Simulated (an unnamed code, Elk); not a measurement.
**Cost against accuracy in the optics of GeSe2 (model structure)**

Settings are changed, step by step, from a base run on GeSe2 (model structure). The cell was made here by substitution or stacking, whether or not such a phase is known. The cell is first relaxed with the unnamed code.

Main program and level: Elk 11.2.3 (patched build); DFT, LDA, all-electron APW+lo, Dirac cores, scalar-relativistic bands, independent-particle optical response without local fields.

Report form: the programs' logs are mostly left out.

## (1) Set-up

The cell holds 3 atoms: 2 Se and 1 Ge. Its edges and angles: a = 3.639 Å, b = 3.639 Å, c = 29.636 Å, α = 90.0°, β = 90.0°, γ = 120.0°. All Sn replaced by Ge in a single layer of SnSe2. Vacuum lies along c. The height across the vacuum is the one that the program set for its solve, not the one typed.

## (2) Relaxation

The structure was built or cut out here, so it is relaxed before any spectrum is computed.

This step: DFT, LDA, plane-wave PAW, default files, scalar-relativistic, relaxation (unnamed code).

input.yaml reads:

```yaml
crystal:
  lattice:
    - [3.63905251, 0.0, 0.0]
    - [-1.81952625, 3.15151191, 0.0]
    - [0.0, 0.0, 19.055728]
  atoms:
    - { symbol: Se, position: [0.33333333, 0.66666667, 0.42343883] }
    - { symbol: Se, position: [0.66666667, 0.33333333, 0.57656117] }
    - { symbol: Ge, position: [0.0, 0.0, 0.5] }
  periodic: [true, true, false]
kpoints:
  mp_grid: { grid: [7, 7, 1] }
scf:
  occupations: { method: fermi_dirac, width: 0.05 }
hamiltonian:
  xc: lda
output:
  forces: true
  stress: true
relax:
  f_tol: 0.02
  max_steps: 50
  cell: {}
```

Launch:

```
$ dft run input.yaml --threads 2 --pin off --max-ram 5120MiB --backend cpu --events-out ev --progress --plain --runs-dir out
```

Run time: 10 s. Hardware: 2 threads of Arm Neoverse V2, shared host; peak memory 0.51 GiB; 19 s of CPU time.

With the open boundary the program solves in a cell lengthened to 29.6 Å along the normal; volumes below are of that cell.

Relaxation path:

```tsv
step	energy less that of the first step (eV)	largest force component (eV/Å)	volume (Å³)
1	0.0000	0.1779	339.88
2	-0.0449	0.5080	317.14
3	-0.0693	0.0826	320.73
4	-0.0710	0.0001	318.70
5	-0.0711	0.0006	318.29
6*	-0.0702	0.0008	318.29
```

Relaxation steps marked * repeat the geometry before them on a plane-wave basis chosen anew for their cell, so energy and pressure can jump there.

Forces are held to the 12 operations that the run works with; a distortion that breaks them can't arise in this run.

```tsv
cell as run	before	after	change
a (Å)	3.639	3.522	-3.2 %
b (Å)	3.639	3.522	-3.2 %
```

The atoms that moved most (Å, along periodic axes as changes of fractional coordinates times the final cell, across vacuum about the mean position):

```tsv
atom	dx	dy	dz	length
Se1	0.000	0.000	-0.056	0.056
Se2	0.000	0.000	0.056	0.056
```

Final coordinates:

```
Se Ge
1.0
     3.52156    0.00000    0.00000
    -1.76078    3.04976    0.00000
     0.00000    0.00000   29.63572
Se Ge
2 1
Direct
  0.33333 0.66667 0.27038
  0.66667 0.33333 0.37262
  0.00000 0.00000 0.32150
```

The relaxation ends with a largest force component of 8.1e-4 eV/Å.

## (3) Ground state

First the ground state: is it a metal or has it a gap?

This step: DFT, LDA, all-electron APW+lo, Dirac cores, scalar-relativistic bands, ground state (Elk 11.2.3 (patched build)).

The cell differs from the one that the last finished run ended in (c 29.636 → 19.056 Å).

elk.in reads:

```
tasks
  0
  120

xctype
  3

nempty
  11

lorbcnd
  .true.

rgkmax
  7.0

swidth
  0.0018375

maxscl
  100

epsengy
  1e-05

sppath
  './'

avec
  6.6547865128 -0.0000000053 0.0000000000
  -3.3273932519 5.7632141796 0.0000000000
  0.0000000000 0.0000000000 36.0101070254

atoms
  2
  'Se.in'
  2
  0.3333333333 0.6666666667 0.4204979742   0.000 0.000 0.000
  0.6666666667 0.3333333333 0.5795020258   0.000 0.000 0.000
  'Ge.in'
  1
  1.0000000000 0.0000000000 0.5000000000   0.000 0.000 0.000

ngridk
  11 11 1
```

Launch:

```
$ OMP_NUM_THREADS=2 elk
```

This step gave:

* total energy: -6950 Ha
* Fermi energy: -2.226 eV
* DOS at the Fermi level: 1.105 states/eV/cell

There are states at the Fermi level within the smearing, so the occupations stay smeared and the carriers get a Drude term.

## (4) Independent particles

The spectrum is a sum over vertical transitions between filled and empty bands at the fixed density, so many empty bands are needed.

This step: DFT, LDA, all-electron APW+lo, Dirac cores, scalar-relativistic bands, independent-particle optical response without local fields (Elk 11.2.3 (patched build)).

elk.in: that of step 3 with these lines changed.

```diff
@@ -1,4 +1,10 @@
 tasks
-  0
-  120
+  121
+
+optcomp
+  1 1
+  3 3
+
+intraband
+  .true.
 
@@ -17,9 +23,7 @@
 swidth
-  0.0018375
+  0.0055124
 
-maxscl
-  100
-
-epsengy
-  1e-05
+wplot
+  400 100 0
+  0.0 0.73499
```

Launch:

```
$ OMP_NUM_THREADS=2 elk
```

The absorbance of the free sheet, E ∥ x has structure finer than the step of the table below, so its rows give means over 1 eV, whole bins alone (the curve runs from 0.300 to 18.2 eV). Peaks (eV: height): 3.7: 16.9, 4.5: 21.1, 5.4: 19.9, 8.8: 11.7.

Sum at mesh points, not converged in k. The absorbance of the free sheet, E ∥ x by photon energy; means over each step:

```tsv
photon energy (eV)	absorbance of the free sheet, E ∥ x (%)
1	2.44
2	5.16
3	11.1
4	14.0
5	16.5
6	14.5
7	9.36
8	8.06
9	9.68
10	6.65
11	5.32
12	5.26
13	4.68
14	3.87
15	2.99
16	2.28
17	2.24
```

## (5) One more variant

In this try the input is made faulty on purpose, to show what that does.

elk.in: that of step 4 with these lines changed.

```diff
@@ -23,3 +23,3 @@
 swidth
-  0.0055124
+  0.0003675
```

Launch:

```
$ OMP_NUM_THREADS=2 elk
```

The run finished. A setting was moved off its sound value on purpose, so it serves as a test and not as the result.

The fault put into the input: a broadening far under the mesh's level spacing.

The base run's input doesn't have this fault.

The absorbance of the free sheet has structure finer than the step of the table below, so its rows give means over 0.5 eV, whole bins alone (the curve runs from 0.300 to 18.2 eV). Peaks (eV: height): sound run 3.65: 16.9, 4.50: 21.1, 5.40: 19.9, 8.75: 11.7; this run 3.45: 28.8, 3.60: 35.3, 4.30: 38.3, 4.55: 30.7, 5.05: 31.4, 5.40: 35.8, 5.95: 34.2.

The runs together. Table of absorbance of the free sheet by photon energy; means over each step:

```tsv
photon energy (eV)	sound run (%)	this run (%)
1.0	2.15	1.00
1.5	3.02	2.13
2.0	5.39	5.74
2.5	7.91	7.03
3.0	11.6	8.99
3.5	14.2	16.4
4.0	11.0	4.98
4.5	17.8	16.7
5.0	14.8	11.8
5.5	17.8	17.2
6.0	14.4	14.2
6.5	12.3	13.5
7.0	8.32	5.71
7.5	8.36	8.83
8.0	7.86	6.33
8.5	9.55	8.24
9.0	10.1	10.4
9.5	8.03	9.00
10.0	6.39	4.90
10.5	5.75	5.12
11.0	5.18	5.27
11.5	5.40	4.98
12.0	5.48	5.82
12.5	4.38	4.13
13.0	4.82	4.98
13.5	4.84	5.07
14.0	3.70	2.97
14.5	3.16	2.92
15.0	2.99	2.68
15.5	2.75	2.96
16.0	2.17	1.84
16.5	2.19	1.99
17.0	2.29	2.21
17.5	2.07	1.75
```

## (6) Outcome

**Reading.** The carriers' damping of 0.15 eV is typed, not computed; it shapes the response at the lowest energies. The curves end at 18 eV, about where the summed bands run out. In the base run the cell is 19.1 Å high, and the in-plane polarisability is (ε − 1) times that height over 4π; a run in another cell uses its own height. In the base run the sum runs over mesh points 0.19 Å⁻¹ apart with no interpolation, so peaks are partly noise of the mesh, and the Drude plasma energy, a sum over the Fermi surface, isn't converged. Besides steps told in other documents, this task had 2 runs with a known fault of program or setting; those not told in a step above aren't shown.

[Machine, clock and banner lines and Python warnings are left out of the logs.]

[Logs are printed without paths, hosts, clocks, repeated set-up lines and the standing remarks that a program may print on its own settings, such as how far it seeks lower states.]

[Hosts, paths, dates, database ids (printed as entryN), source tags and the programs' standing remarks are cut or masked in the printed files.]
